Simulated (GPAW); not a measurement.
Computed O K edges (GPAW, PBE, full core hole (charged cell), supercells with 5.1 to 7.2 Å between holes, Gaussian full width 0.9 eV up to 4 eV, rising linearly to 3.5 eV at 25 eV, without spin-orbit coupling) of these absorbers are given in random order:
A. ZrO2 (P4_2/nmc): 2 Zr at 2.08 Å and 2 Zr at 2.37 Å (distorted tetrahedral, site symmetry 2mm)
B. HfO2 (Fm-3m): 4 Hf at 2.21 Å (tetrahedral, site symmetry -43m)
C. KTaO3 (Pm-3m): 2 Ta at 1.99 Å (linear, site symmetry 4/mmm)

Energy from 529.2 eV of photon energy (total-energy differences plus the lowest empty eigenvalue of the charged cell, less 8.9 eV, the free-atom term for the hole's spin); mean of 1 over the first 20 eV. Such values are good to a few eV.

```
E (eV)  spectrum 1  spectrum 2  spectrum 3
 -2.00        0.00        0.00        0.00
 -1.25        0.00        0.00        0.00
 -0.50        0.00        0.00        0.00
  0.25        0.00        0.00        0.12
  1.00        0.02        0.00        0.56
  1.75        0.82        0.37        1.12
  2.50        1.80        1.59        1.83
  3.25        0.39        0.43        0.37
  4.00        0.93        0.25        0.28
  4.75        2.18        1.11        0.60
  5.50        2.62        2.97        0.81
  6.25        1.33        3.14        1.39
  7.00        0.79        1.21        2.26
  7.75        0.62        0.84        2.75
  8.50        0.60        0.71        2.20
  9.25        0.51        0.68        1.52
 10.00        0.39        0.92        0.95
 10.75        0.50        1.24        0.78
 11.50        0.96        0.95        1.01
 12.25        1.25        0.54        1.24
 13.00        1.28        0.53        1.25
 13.75        1.25        0.86        1.04
 14.50        1.18        1.12        0.74
 15.25        1.05        1.10        0.48
 16.00        0.94        0.88        0.33
 16.75        0.91        0.72        0.33
 17.50        0.90        0.72        0.42
 18.25        0.81        0.79        0.60
 19.00        0.69        0.82        0.81
 19.75        0.62        0.77        1.01
 20.50        0.67        0.68        1.11
 21.25        0.78        0.65        1.06
 22.00        0.90        0.71        0.87
 22.75        0.96        0.81        0.64
 23.50        0.94        0.92        0.46
 24.25        0.87        0.99        0.35
 25.00        0.79        0.96        0.31
 25.75        0.71        0.82        0.34
 26.50        0.64        0.64        0.43
 27.25        0.60        0.48        0.57
 28.00        0.59        0.38        0.71
 28.75        0.58        0.34        0.83
 29.50        0.59        0.34        0.92
 30.25        0.60        0.37        0.98
 31.00        0.64        0.41        1.05
 31.75        0.71        0.44        1.14
```

**Question.** Which spectrum belongs to which crystal?

Spectrum 1 is A (rising edge 530.9 eV, maxima 0.7 eV (1.91) and 3.7 eV (2.73) above its zero). Spectrum 2 is B (rising edge 531.2 eV, maxima 0.5 eV (1.60) and 3.9 eV (3.76) above its zero). Spectrum 3 is C (rising edge 530.3 eV, maxima 2.4 eV (1.92) and 7.7 eV (2.76) above its zero). After the best relative shift (up to 4 eV allowed) the most alike pair, HfO2 (Fm-3m) and ZrO2 (P4_2/nmc), differs by 33 % r.m.s., the least alike, KTaO3 (Pm-3m) and ZrO2 (P4_2/nmc), by 59 %. Between 0 and 20 eV on the axis shown, these two part most near 7.8 eV, where KTaO3 (Pm-3m) is higher by 2.1. The rising edges span 0.9 eV, lowest for KTaO3 (Pm-3m).

 Lifetime broadening is put in by hand, and intensities beyond about 20 eV depend on it. Meshes are coarse enough for small ripples in ZrO2 (P4_2/nmc), HfO2 (Fm-3m) and KTaO3 (Pm-3m). Some cells keep the holes under 6.5 Å apart, so shapes are probably not fully converged. The structures are entries of the Crystallography Open Database, used as given.

Wall times in the study that this comes from, which may hold more runs than are used here (GPAW, PBE, cutoff 500 eV), on shared hosts:

| run | formula | atoms | k-mesh | spectrum's k-mesh | empty bands | core hole | hardware | runs | wall time |
| --- | --- | --- | --- | --- | --- | --- | --- | --- | --- |
| SCF | KTaO3 | 5 | 6×6×6 | – | – | – | 4 MPI ranks of Arm Neoverse V1 | 1 | 11 s |
| SCF | KTaO3 | 20 | 3×3×3 | – | – | – | 4 MPI ranks of Arm Neoverse V1 | 1 | 48 s |
| core-level spectrum | KTaO3 | 20 | 3×3×3 | 4×4×4 | 174 | FCH | 4 MPI ranks of Arm Neoverse V1 | 1 | 3.9 min |
| SCF | HfO2 | 3 | 8×8×8 | – | – | – | 4 MPI ranks of Arm Neoverse V1 | 1 | 5.7 s |
| SCF | HfO2 | 24 | 3×3×3 | – | – | – | 4 MPI ranks of Arm Neoverse V1 | 1 | 2.1 min |
| core-level spectrum | HfO2 | 24 | 3×3×3 | 4×4×4 | 202 | FCH | 4 MPI ranks of Arm Neoverse V1 | 1 | 9.4 min |
| SCF | HfO2 | 12 | 4×4×4 | – | – | – | 4 MPI ranks of Arm Neoverse V1 | 1 | 44 s |
| SCF | ZrO2 | 6 | 7×7×5 | – | – | – | 4 MPI ranks of Arm Neoverse N1 | 1 | 27 s |
| SCF | ZrO2 | 12 | 4×4×4 | – | – | – | 4 MPI ranks of Arm Neoverse N1 | 5 | 78 to 100 s each |
| core-level spectrum | ZrO2 | 12 | 4×4×4 | 5×5×5 | 103 | FCH | 4 MPI ranks of Arm Neoverse N1 | 1 | 4.6 min |

[Logs are printed without paths, hosts, clocks, repeated set-up lines and the standing remarks that a program may print on its own settings, such as how far it seeks lower states.]

[Hosts, paths, dates, database ids (printed as entryN), source tags and the programs' standing remarks are cut or masked in the printed files.]
